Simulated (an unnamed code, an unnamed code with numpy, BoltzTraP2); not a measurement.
## Band extrema and thermoelectric coefficients of MgO (Periclase)

How do electrons and holes move in MgO (Periclase)? Find the band edges, their curvature and the transport coefficients against doping.

Calculated with the unnamed code; DFT PBEsol, scalar-relativistic, plane waves, PAW.

The experiments to compare with:

“Electronic structure of alkaline earth and post-transition metal oxides” (2009, arxiv:0908.1581) quotes from earlier work for MgO, rocksalt (bulk crystal): band gap (literature experimental gap) 7.83 eV [Literature value based on experiment; other listed experimental values range from 7.7 to …].

Report form: the programs' logs are mostly left out.

The database entry behind the starting cell differs from later determinations by our own check (about 0.1 % long), so it need not match the best structure at ambient conditions.

### Step 1. Set-up

The structure is cubic, space group Fm-3m (No. 225). The conventional cell has a = 4.217 Å, b = 4.217 Å, c = 4.217 Å, α = 90.00°, β = 90.00°, γ = 90.00°. Mg has 6 O at 2.11 Å nearest. Nearest to O lie 6 Mg at 2.11 Å. Farther neighbours and most contacts between anions are not listed.

### Step 2. A first look on a coarse mesh

A cheap first run: it tells metal from semiconductor and sets the mesh and the occupations of what follows.

The input, input.yaml:

```yaml
crystal:
  lattice:
    - [0.0, 2.1085, 2.1085]
    - [2.1085, 0.0, 2.1085]
    - [2.1085, 2.1085, 0.0]
  atoms:
    - { symbol: Mg, position: [0.0, 0.0, 0.0] }
    - { symbol: O, position: [0.5, 0.5, 0.5] }
kpoints:
  mp_grid: { grid: [8, 8, 8] }
hamiltonian:
  xc: pbesol
scf:
  occupations: { method: gaussian, width: 0.05 }
output:
  forces: true
  stress: true
  eigenvalues: true
```

The run is started by

```console
dft run input.yaml --threads 4 --pin off --max-ram 9216MiB --backend cpu --events-out ev --progress --plain --runs-dir out
```

It took 0.75 s on 4 threads of Arm Neoverse V2, shared host; peak memory 0.24 GiB; 1.1 s of CPU time.

Numbers from this step:

| Item | Value |
| --- | --- |
| free energy | -2475.8713 eV |
| pressure | -0.3264 GPa |
| energy per atom | -1237.9356 eV |
| volume per atom | 9.374 Å³ |
| VBM k | 0, 0, 0 |
| CBM k | 0, 0, 0 |
| gap on the ground-state mesh | 4.600 eV |
| direct gap on the ground-state mesh | 4.600 eV |

The cell starts near rest (-0.3 GPa), and the mesh shows a gap of 4.60 eV.

### Step 3. Run at the given cell

The cell keeps its given size, so that the results do not carry the functional's error in volume. Symmetry or small forces leave the ions in place.

input.yaml, the sections that differ from step 2:

```yaml
kpoints:
  mp_grid: { grid: [10, 10, 10] }
scf:
  occupations: { method: gaussian, width: 0.02 }
output:
  forces: true
  stress: true
  eigenvalues: true
  populations: true
# crystal, hamiltonian: as in step 2
```

The job ended after 0.38 s (4 threads; peak memory 0.26 GiB).

Numbers from this step:

| Item | Value |
| --- | --- |
| free energy | -2475.8714 eV |
| pressure | -0.3211 GPa |
| energy per atom | -1237.9357 eV |

At this level the gap is 4.60 eV on the k-mesh of the self-consistent run, which can miss the band edges.

### Step 4. Bands over the whole zone

Transport needs the bands over the whole zone. They are solved at fixed density on 24×24×24 points, with empty bands.

input.yaml, the sections that differ from step 3:

```yaml
kpoints:
  mp_grid: { grid: [10, 10, 10] }
  band_path:
    path:
      - [[0.0, 0.0, 0.0], [0.5, 0.0, 0.5], [0.625, 0.25, 0.625]]
      - [[0.375, 0.375, 0.75], [0.0, 0.0, 0.0], [0.5, 0.5, 0.5], [0.5, 0.25, 0.75], [0.5, 0.0, 0.5]]
    npoints: 8
scf:
  occupations: { method: gaussian, width: 0.01 }
  n_extra_bands: 8
output:
  eigenvalues: true
  boltztrap: { nscf_kmesh: [24, 24, 24] }
checkpoint:
  read: start.run
  write: ck
  compress: false
  write_wavefunctions: false
  write_every: 100000
# crystal, hamiltonian: as in step 3
```

Wall time 1.3 s (4 threads); peak memory 0.28 GiB.

The electronic bands at the labelled points (eV, zero at the Fermi level of the run; v1 is the highest filled band, c1 the lowest empty one):

| point | v3 | v2 | v1 | c1 |
| --- | --- | --- | --- | --- |
| Γ | -2.30 | -2.30 | -2.30 | 2.30 |
| halfway | -4.96 | -3.04 | -3.04 | 5.65 |
| X | -6.40 | -3.65 | -3.65 | 6.65 |
| halfway | -6.25 | -4.11 | -3.60 | 7.04 |
| U | -5.81 | -5.03 | -3.45 | 7.63 |
| jump to K | -5.81 | -5.03 | -3.45 | 7.63 |
| halfway | -5.26 | -3.49 | -2.69 | 5.74 |
| Γ | -2.30 | -2.30 | -2.30 | 2.30 |
| halfway | -4.99 | -2.64 | -2.64 | 4.66 |
| L | -6.96 | -2.95 | -2.95 | 5.43 |
| halfway | -6.33 | -4.25 | -3.29 | 7.21 |
| W | -5.27 | -5.27 | -4.08 | 9.18 |
| halfway | -6.10 | -4.21 | -3.87 | 7.54 |
| X | -6.40 | -3.65 | -3.65 | 6.65 |

On this path the gap is direct, 4.60 eV, with the valence top at Γ and the conduction bottom at Γ.

### Step 5. Curvature at the band edges

The curvature is taken from levels at small steps around each extremum, in 13 directions and at two step lengths.

input.yaml, the sections that differ from step 4:

```yaml
kpoints:
  mp_grid: { grid: [10, 10, 10] }
output:
  eigenvalues: true
  eigenstates:
    kpoints:
      - [0.0, 0.0, 0.0]
      - [0.0, 0.002684626, 0.002684626]
      - [0.002684626, 0.0, 0.002684626]
      - [0.002684626, 0.002684626, 0.0]
      - [0.001898317, 0.001898317, 0.003796634]
      - [-0.001898317, 0.001898317, 0.0]
      - [0.001898317, 0.003796634, 0.001898317]
      - [-0.001898317, 0.0, 0.001898317]
      [... 98 more points cut here ...]
# crystal, hamiltonian, scf, checkpoint: as in step 4
```

It took 0.62 s on 4 threads; peak memory 0.24 GiB; 1.8 s of CPU time.

This step gave:

| Item | Value |
| --- | --- |
| gap | 4.600 eV |
| least direct gap at the extrema | 4.600 eV |

Principal masses from central differences at 0.008 and 0.03 1/Å; none where several bands meet, where no mass tensor could be fitted or where the gap at the point is too small for a parabola. Band extrema:

| band | point | k1 | k2 | k3 | valleys in the zone | degeneracy | E - E_VBM (eV) | direct gap there (eV) | m1 (m_e) | m2 (m_e) | m3 (m_e) | DOS mass of one valley (m_e) | conductivity mass (m_e) | non-parabolicity (1/eV) |
| --- | --- | --- | --- | --- | --- | --- | --- | --- | --- | --- | --- | --- | --- | --- |
| conduction | Γ | 0 | 0 | 0 | 1 | 1 | 4.6 | 4.6 | 0.34 | 0.34 | 0.34 | 0.34 | 0.34 | - |
| valence | Γ | 0 | 0 | 0 | 1 | 3 | 0 | 4.6 | - | - | - | - | - | - |

Cartesian directions of the cell. Directional masses, by row:

| band | point | branch from the edge | offset from the edge (eV) | m along 100 (m_e) | m along 010 (m_e) | m along 001 (m_e) | m along 110 (m_e) | m along 101 (m_e) | m along 011 (m_e) | m along 111 (m_e) |
| --- | --- | --- | --- | --- | --- | --- | --- | --- | --- | --- |
| conduction | Γ | 1 | 0 | 0.34 | 0.34 | 0.34 | 0.34 | 0.34 | 0.34 | 0.34 |
| valence | Γ | 1 | 0 | 2.09 | 2.09 | 2.09 | 5.68 | 5.68 | 5.68 | 3.61 |
| valence | Γ | 2 | 0 | 2.09 | 2.09 | 2.09 | 2.09 | 2.09 | 2.09 | 3.61 |
| valence | Γ | 3 | 0 | 0.381 | 0.381 | 0.381 | 0.341 | 0.341 | 0.341 | 0.33 |

The band alignment (eV, zero at the valence-band maximum):

|  | energy (eV) |
| --- | --- |
| conduction Γ | 4.60 |
| valence Γ | 0.00 |
| valence Γ | 0.00 |
| valence Γ | 0.00 |

The refined gap is 4.600 eV, within a few meV of the value on the ground-state mesh. The valence top is threefold here, which spin–orbit coupling would split.

### Step 6. Transport from the interpolated bands

The bands are interpolated by star functions and summed on a fine mesh. With rigid bands and one relaxation time τ, the Seebeck coefficient is free of τ and the conductivities scale with it.

This step: DFT PBEsol, scalar-relativistic, plane waves, PAW (unnamed code with numpy post-processing).

This step gave:

* hole density-of-states mass at 300 K: 5.13 m_e, all valleys
* electron density-of-states mass at 300 K: 0.347 m_e, all valleys; rough where light
* gap used: 4.600 eV

Rigid bands, constant relaxation time; rows that the mesh does not resolve are left out; x, y and z agree. Transport, by row, the first 40 of 46 rows:

| T (K) | doping (cm^-3, + holes) | mu - E_VBM (eV) | S x (uV/K) | sigma/tau x (1/(Ω m s)) | kappa_e/tau x (W/(m K s)) | S² sigma/tau x (W/(m K² s)) | R_H, B along z (cm³/C) | Lorenz number (1e-8 V²/K²) | conductivity mass (m_e) | minority/majority carriers | mean S with tau ~ 1/DOS (uV/K) |
| --- | --- | --- | --- | --- | --- | --- | --- | --- | --- | --- | --- |
| 300 | -1.00e21 | 5.475 | -11.8 | 5.64e19 | 4.15e14 | 7.80e9 | -0.00625 | 2.45 | 0.5 | 3.10e-93 | -2.6 |
| 300 | -3.00e20 | 5.032 | -25.1 | 2.04e19 | 1.47e14 | 1.28e10 | -0.0208 | 2.41 | 0.415 | 2.80e-85 | -10.1 |
| 300 | -1.00e20 | 4.817 | -48.2 | 7.42e18 | 5.22e13 | 1.72e10 | -0.0625 | 2.35 | 0.38 | 3.60e-81 | -31.2 |
| 300 | -3.00e19 | 4.695 | -99.3 | 2.36e18 | 1.52e13 | 2.33e10 | -0.208 | 2.14 | 0.358 | 1.30e-78 | -68.3 |
| 300 | -3.00e18 | 4.592 | -265.5 | 2.41e17 | 1.36e12 | 1.70e10 | -2.08 | 1.88 | 0.351 | 7.10e-76 | -224.6 |
| 300 | -1.00e18 | 4.56 | -357.3 | 8.04e16 | 4.46e11 | 1.03e10 | -6.25 | 1.85 | 0.351 | 7.30e-75 | -314.8 |
| 300 | -1.00e17 | 4.499 | -554.4 | 8.04e15 | 4.43e10 | 2.47e9 | -62.5 | 1.84 | 0.351 | 7.80e-73 | -511.1 |
| 300 | 1.00e17 | 0.2063 | 906.3 | 1.25e15 | 6.92e9 | 1.03e9 | 81.3 | 1.84 | 2.25 | 7.80e-73 | 859.9 |
| 300 | 1.00e18 | 0.1467 | 707.9 | 1.25e16 | 6.92e10 | 6.27e9 | 8.13 | 1.84 | 2.25 | 7.80e-75 | 661.5 |
| 300 | 3.00e18 | 0.1183 | 613.3 | 3.76e16 | 2.08e11 | 1.41e10 | 2.71 | 1.84 | 2.25 | 8.70e-76 | 566.9 |
| 300 | 1.00e19 | 0.0869 | 509.7 | 1.25e17 | 6.93e11 | 3.25e10 | 0.813 | 1.84 | 2.25 | 7.70e-77 | 463.5 |
| 300 | 3.00e19 | 0.0579 | 415.5 | 3.76e17 | 2.08e12 | 6.49e10 | 0.271 | 1.85 | 2.25 | 8.40e-78 | 369.7 |
| 300 | 1.00e20 | 0.0247 | 313.3 | 1.25e18 | 7.02e12 | 1.23e11 | 0.0809 | 1.87 | 2.25 | 7.00e-79 | 268.8 |
| 300 | 3.00e20 | -0.0096 | 223.2 | 3.76e18 | 2.16e13 | 1.87e11 | 0.0267 | 1.92 | 2.25 | 6.20e-80 | 181.7 |
| 300 | 1.00e21 | -0.0606 | 134.3 | 1.25e19 | 7.70e13 | 2.25e11 | 0.00789 | 2.06 | 2.26 | 2.60e-81 | 99.1 |
| 600 | -1.00e21 | 5.471 | -24.3 | 5.64e19 | 8.17e14 | 3.32e10 | -0.00624 | 2.42 | 0.5 | 9.40e-47 | -7.1 |
| 600 | -3.00e20 | 5.027 | -49.1 | 2.02e19 | 2.82e14 | 4.88e10 | -0.0208 | 2.33 | 0.418 | 1.70e-42 | -23.5 |
| 600 | -1.00e20 | 4.806 | -92.9 | 7.33e18 | 9.55e13 | 6.33e10 | -0.0625 | 2.17 | 0.385 | 3.60e-40 | -61.2 |
| 600 | -3.00e19 | 4.672 | -167.9 | 2.30e18 | 2.73e13 | 6.48e10 | -0.208 | 1.98 | 0.368 | 1.60e-38 | -127.6 |
| 600 | -1.00e19 | 4.592 | -252.6 | 7.78e17 | 8.80e12 | 4.96e10 | -0.624 | 1.89 | 0.362 | 2.30e-37 | -208.3 |
| 600 | -3.00e18 | 4.521 | -352.6 | 2.34e17 | 2.60e12 | 2.92e10 | -2.08 | 1.85 | 0.361 | 3.00e-36 | -306.8 |
| 600 | -1.00e18 | 4.462 | -446.2 | 7.82e16 | 8.62e11 | 1.56e10 | -6.25 | 1.84 | 0.36 | 2.80e-35 | -400 |
| 600 | -1.00e17 | 4.342 | -644.2 | 7.83e15 | 8.60e10 | 3.25e9 | -62.5 | 1.83 | 0.36 | 2.90e-33 | -597.7 |
| 600 | 1.00e17 | 0.4681 | 997.4 | 1.23e15 | 1.39e10 | 1.23e9 | 77.9 | 1.88 | 2.29 | 2.90e-33 | 947.8 |
| 600 | 1.00e18 | 0.349 | 799 | 1.23e16 | 1.39e11 | 7.86e9 | 7.79 | 1.88 | 2.29 | 2.90e-35 | 749.4 |
| 600 | 3.00e18 | 0.2922 | 704.3 | 3.69e16 | 4.17e11 | 1.83e10 | 2.6 | 1.88 | 2.29 | 3.20e-36 | 654.7 |
| 600 | 1.00e19 | 0.2298 | 600.6 | 1.23e17 | 1.39e12 | 4.44e10 | 0.779 | 1.88 | 2.29 | 2.90e-37 | 551.1 |
| 600 | 3.00e19 | 0.1726 | 506.2 | 3.69e17 | 4.18e12 | 9.46e10 | 0.26 | 1.89 | 2.29 | 3.20e-38 | 456.7 |
| 600 | 1.00e20 | 0.1089 | 403.1 | 1.23e18 | 1.40e13 | 2.00e11 | 0.0778 | 1.89 | 2.29 | 2.80e-39 | 353.9 |
| 600 | 3.00e20 | 0.048 | 310.3 | 3.69e18 | 4.23e13 | 3.55e11 | 0.0258 | 1.91 | 2.29 | 2.80e-40 | 261.9 |
| 600 | 1.00e21 | -0.0283 | 212.9 | 1.22e19 | 1.45e14 | 5.54e11 | 0.00767 | 1.98 | 2.31 | 2.00e-41 | 166.9 |
| 900 | -3.00e20 | 5.017 | -72.4 | 2.00e19 | 4.01e14 | 1.05e11 | -0.0209 | 2.23 | 0.423 | 4.40e-28 | -38.2 |
| 900 | -1.00e20 | 4.788 | -130 | 7.19e18 | 1.33e14 | 1.21e11 | -0.0626 | 2.06 | 0.392 | 2.50e-26 | -89.1 |
| 900 | -3.00e19 | 4.634 | -215.5 | 2.24e18 | 3.86e13 | 1.04e11 | -0.209 | 1.92 | 0.378 | 6.10e-25 | -169.8 |
| 900 | -1.00e19 | 4.531 | -304.2 | 7.54e17 | 1.26e13 | 6.98e10 | -0.626 | 1.86 | 0.374 | 6.90e-24 | -256.4 |
| 900 | -3.00e18 | 4.431 | -405.9 | 2.27e17 | 3.77e12 | 3.74e10 | -2.09 | 1.84 | 0.372 | 8.40e-23 | -357.1 |
| 900 | -1.00e18 | 4.344 | -499.9 | 7.58e16 | 1.25e12 | 1.90e10 | -6.26 | 1.83 | 0.372 | 7.70e-22 | -451 |
| 900 | -1.00e17 | 4.164 | -698.1 | 7.59e15 | 1.25e11 | 3.70e9 | -62.6 | 1.83 | 0.371 | 7.80e-20 | -649 |
| 900 | 1.00e17 | 0.7519 | 1054 | 1.20e15 | 2.07e10 | 1.34e9 | 74.9 | 1.91 | 2.34 | 7.80e-20 | 999.1 |
| 900 | 1.00e18 | 0.5733 | 855.3 | 1.20e16 | 2.07e11 | 8.81e9 | 7.49 | 1.91 | 2.34 | 7.80e-22 | 800.7 |

Mean of the diagonal. Seebeck coefficient against p-type doping:

| p-type doping (cm^-3) | 300 K (μV/K) | 600 K (μV/K) | 900 K (μV/K) |
| --- | --- | --- | --- |
| 1.0e17 | 906 | 997 | 1054 |
| 1.0e18 | 708 | 799 | 855 |
| 3.0e18 | 613 | 704 | 761 |
| 1.0e19 | 510 | 601 | 657 |
| 3.0e19 | 416 | 506 | 562 |
| 1.0e20 | 313 | 403 | 459 |
| 3.0e20 | 223 | 310 | 366 |
| 1.0e21 | 134 | 213 | 266 |

The density of states by energy, zero at the valence-band maximum; read off at these points:

energy (eV), density of states (states/eV/cell) and a bar:
```
    -1.40       1.99 #####################
    -1.20       2.55 ##########################
    -1.00       2.69 ############################
    -0.80       2.82 #############################
    -0.70       2.90 ##############################
    -0.60       2.18 #######################
    -0.40       1.28 #############
    -0.20       0.75 ########
     0.00       0.10 #
     0.20       0.00 
     0.40       0.00 
     0.60       0.00 
     0.80       0.00 
     1.00       0.00 
     1.20       0.00 
     1.40       0.00 
     1.60       0.00 
     1.80       0.00 
     2.00       0.00 
     2.20       0.00 
     2.40       0.00 
     2.60       0.00 
     2.80       0.00 
     3.00       0.00 
     3.20       0.00 
     3.40       0.00 
     3.60       0.00 
     3.80       0.00 
     4.00       0.00 
     4.20       0.00 
     4.40       0.00 
     4.60       0.00 
     4.80       0.01 
     5.00       0.02 
     5.20       0.03 
     5.40       0.04 
     5.60       0.04 
     5.80       0.05 #
     6.00       0.06 #
```

Settings: bands on 24×24×24 points, 2526 star functions (5 a point), sums on 120×120×120; no shift of the gap.

The thermal density-of-states mass of electrons, 0.35 mₑ, agrees with 0.34 mₑ from the curvature and the valley count.

### Step 7. The same bands in BoltzTraP2

A public code on the same bands checks the own sums.

This step: DFT PBEsol, scalar-relativistic, plane waves, PAW; rigid bands, constant relaxation time (BoltzTraP2 26.3.1).

The run is started by

```console
btp2 -vv -n 4 interpolate -m 8 -e -0.15 -E 0.15 boltztrap.boltztrap
btp2 -vv -n 4 integrate interpolation.bt2 250:800:250
```

Wall time 8.5 s (4 threads); peak memory 0.78 GiB; 10 s of CPU time.

Resolved: 1.6 or more steps of the interpolation mesh to the thermal or Fermi wavevector, and some 400 points in the thermal shell; interpolated between the rows of .condtens and .halltens to the stated doping; x, y and z agree. Transport, by row:

| T (K) | doping (cm^-3, + holes) | mu - E_VBM (eV) | S x (uV/K) | sigma/tau x (1/(Ω m s)) | kappa_e/tau x (W/(m K s)) | R_H xyz, B along z (cm³/C) | resolved by the mesh |
| --- | --- | --- | --- | --- | --- | --- | --- |
| 250 | -1.00e21 | 5.475 | -9.3 | 5.36e19 | 3.73e14 | -0.00658 | yes |
| 250 | -3.00e20 | 5.033 | -22.5 | 2.17e19 | 1.14e14 | -0.0196 | no |
| 250 | -1.00e20 | 4.819 | -49 | 7.49e18 | 4.29e13 | -0.062 | no |
| 250 | -3.00e19 | 4.696 | -79.6 | 2.43e18 | 1.27e13 | -0.202 | no |
| 250 | -1.00e19 | 4.641 | -156.7 | 8.26e17 | 3.97e12 | -0.606 | no |
| 250 | -1.00e18 | 4.574 | -337.4 | 8.07e16 | 3.91e11 | -6.24 | no |
| 250 | 1.00e18 | 0.1166 | 684 | 1.24e16 | 5.77e10 | 8.04 | yes |
| 250 | 1.00e19 | 0.0667 | 486 | 1.24e17 | 5.80e11 | 0.804 | yes |
| 250 | 3.00e19 | 0.0423 | 392.1 | 3.71e17 | 1.75e12 | 0.268 | yes |
| 250 | 1.00e20 | 0.014 | 290.7 | 1.24e18 | 5.88e12 | 0.0805 | yes |
| 250 | 3.00e20 | -0.0163 | 202.1 | 3.74e18 | 1.82e13 | 0.0267 | yes |
| 250 | 1.00e21 | -0.064 | 117.2 | 1.25e19 | 6.57e13 | 0.00795 | yes |
| 500 | -1.00e21 | 5.472 | -20.6 | 5.64e19 | 6.88e14 | -0.00623 | yes |
| 500 | -3.00e20 | 5.029 | -40.7 | 2.04e19 | 2.37e14 | -0.0207 | yes |
| 500 | -1.00e20 | 4.811 | -80.6 | 7.35e18 | 8.16e13 | -0.0626 | yes |
| 500 | -3.00e19 | 4.681 | -145.9 | 2.33e18 | 2.35e13 | -0.208 | no |
| 500 | -1.00e19 | 4.609 | -229.5 | 7.95e17 | 7.36e12 | -0.616 | yes |
| 500 | -1.00e18 | 4.498 | -422.8 | 7.99e16 | 7.15e11 | -6.17 | yes |
| 500 | 1.00e18 | 0.2788 | 774.6 | 1.23e16 | 1.14e11 | 7.85 | yes |
| 500 | 1.00e19 | 0.1793 | 576.5 | 1.23e17 | 1.16e12 | 0.784 | yes |
| 500 | 3.00e19 | 0.1316 | 482.1 | 3.70e17 | 3.47e12 | 0.261 | yes |
| 500 | 1.00e20 | 0.0781 | 379.2 | 1.23e18 | 1.16e13 | 0.0783 | yes |
| 500 | 3.00e20 | 0.0261 | 286.9 | 3.70e18 | 3.54e13 | 0.026 | yes |
| 500 | 1.00e21 | -0.0413 | 191.2 | 1.23e19 | 1.22e14 | 0.00773 | yes |
| 750 | -1.00e21 | 5.468 | -30.3 | 5.64e19 | 1.01e15 | -0.00623 | yes |
| 750 | -3.00e20 | 5.022 | -60.9 | 2.02e19 | 3.44e14 | -0.0208 | yes |
| 750 | -1.00e20 | 4.798 | -113.1 | 7.26e18 | 1.15e14 | -0.0626 | yes |
| 750 | -3.00e19 | 4.655 | -192.9 | 2.27e18 | 3.33e13 | -0.208 | yes |
| 750 | -1.00e19 | 4.564 | -280.1 | 7.69e17 | 1.08e13 | -0.623 | yes |
| 750 | -1.00e18 | 4.405 | -475.1 | 7.74e16 | 1.06e12 | -6.22 | yes |
| 750 | 1.00e18 | 0.4591 | 829.6 | 1.22e16 | 1.70e11 | 7.62 | yes |
| 750 | 1.00e19 | 0.3101 | 631.6 | 1.22e17 | 1.73e12 | 0.761 | yes |
| 750 | 3.00e19 | 0.2387 | 537.1 | 3.64e17 | 5.19e12 | 0.254 | yes |
| 750 | 1.00e20 | 0.1596 | 433.8 | 1.22e18 | 1.74e13 | 0.076 | yes |
| 750 | 3.00e20 | 0.085 | 340.6 | 3.64e18 | 5.24e13 | 0.0253 | yes |
| 750 | 1.00e21 | -0.0051 | 241.6 | 1.21e19 | 1.78e14 | 0.00751 | yes |

### Step 8. Transport again, with the gap or the interpolation changed, star functions 2526, stars per point 5

A gap that is too small overstates the minority carriers when hot, so the conduction bands are shifted up rigidly.

This step: DFT PBEsol, scalar-relativistic, plane waves, PAW (unnamed code with numpy post-processing).

Numbers from this step:

* gap used: 7.83 eV

Mean of the diagonal. Table of Seebeck coefficient by n-type doping:

| n-type doping (cm^-3) | 300 K (μV/K) | 600 K (μV/K) | 900 K (μV/K) |
| --- | --- | --- | --- |
| 1.0e17 | -554 | -644 | -698 |
| 1.0e18 | -357 | -446 | -500 |
| 3.0e18 | -266 | -353 | -406 |
| 1.0e19 | - | -253 | -304 |
| 3.0e19 | -99.3 | -168 | -216 |
| 1.0e20 | -48.2 | -92.9 | -130 |
| 3.0e20 | -25.1 | -49.1 | -72.4 |
| 1.0e21 | -11.8 | -24.3 | - |

Mean of the diagonal. Table of Seebeck coefficient by p-type doping:

(Unchanged from step 6.)

Settings: bands on 24×24×24 points, 2526 star functions (5 a point), sums on 120×120×120; conduction bands shifted by 3.23 eV, to a gap of 7.83 eV (a typed value near the measured gaps).

For p-type 1e18 cm⁻³ at 900 K the Seebeck coefficient goes from 855 to 855 µV/K.

### Step 9. Transport again, with the gap or the interpolation changed, star functions 558, stars per point 1

Another number of star functions tests whether the interpolation has settled.

Numbers from this step:

| Quantity | Value |
| --- | --- |
| hole density-of-states mass at 300 K | 5.14 m_e, all valleys |
| gap used | 4.600 eV |

Settings: bands on 24×24×24 points, 558 star functions (1 a point), sums on 81×81×81; no shift of the gap.

For p-type 1e18 cm⁻³ at 900 K the Seebeck coefficient goes from 855 to 855 µV/K.

### Step 10. Results

```
gap                                                      : 4.600 eV, direct
valence-band maximum                                     : Γ
conduction-band minimum                                  : Γ
electron masses (mₑ)                                     : 0.34, 0.34, 0.34
hole masses along [100], from the top branch down (mₑ)   : 2.09, 2.09, 0.381
hole masses along [111], from the top branch down (mₑ)   : 3.61, 3.61, 0.33
Seebeck coefficient at 300 K, p-type 1e19 cm⁻³ (x, y, z) : 510, 510, 510 µV/K
```

In words: MgO (Periclase) has a direct gap of 4.60 eV at this level, from Γ to Γ, with conductivity masses of 0.34 mₑ (from the curvature) for electrons and 2.2 mₑ (thermal average) for holes. The conduction valley is nearly isotropic. The valence top is 3-fold degenerate, so holes have several branches whose masses depend on direction. At 1e20 cm⁻³ and 300 K the power factor over τ is larger for holes, by a factor of 7.2; equal relaxation times are assumed, which favours heavy bands. Between 1e17 and 1e18 cm⁻³ the Seebeck coefficient of holes falls by 198 µV/K, the (k/e) ln 10 = 198 µV/K a decade of a non-degenerate gas. Semilocal functionals usually give gaps that are too small, and light masses that are too light along with them. Without spin–orbit coupling the valence top is threefold; the coupling would split off one band and change the heavy-hole masses. Heavy hole masses rest on level differences of a few meV, which the changing plane-wave count disturbs at this cutoff; they can be off by a quarter.

Calculation against experiment:

| quantity | measured | PBEsol |
| --- | --- | --- |
| band gap (least gap) (eV) | 7.83 | 4.60 (-3.23 eV) |

Measured values from arxiv:0908.1581 (2009).

How well it matches: The band gap is off by -3.23 eV: a clear miss. Local and semilocal functionals usually give gaps below the measured ones. Zero-point and thermal motion shift the measured gap.

[Launcher and loader lines and one remark on files are left out of these logs.]

[Logs are printed without paths, hosts, clocks, repeated set-up lines and the standing remarks that a program may print on its own settings, such as how far it seeks lower states.]

[Hosts, paths, dates, database ids (printed as entryN), source tags and the programs' standing remarks are cut or masked in the printed files.]
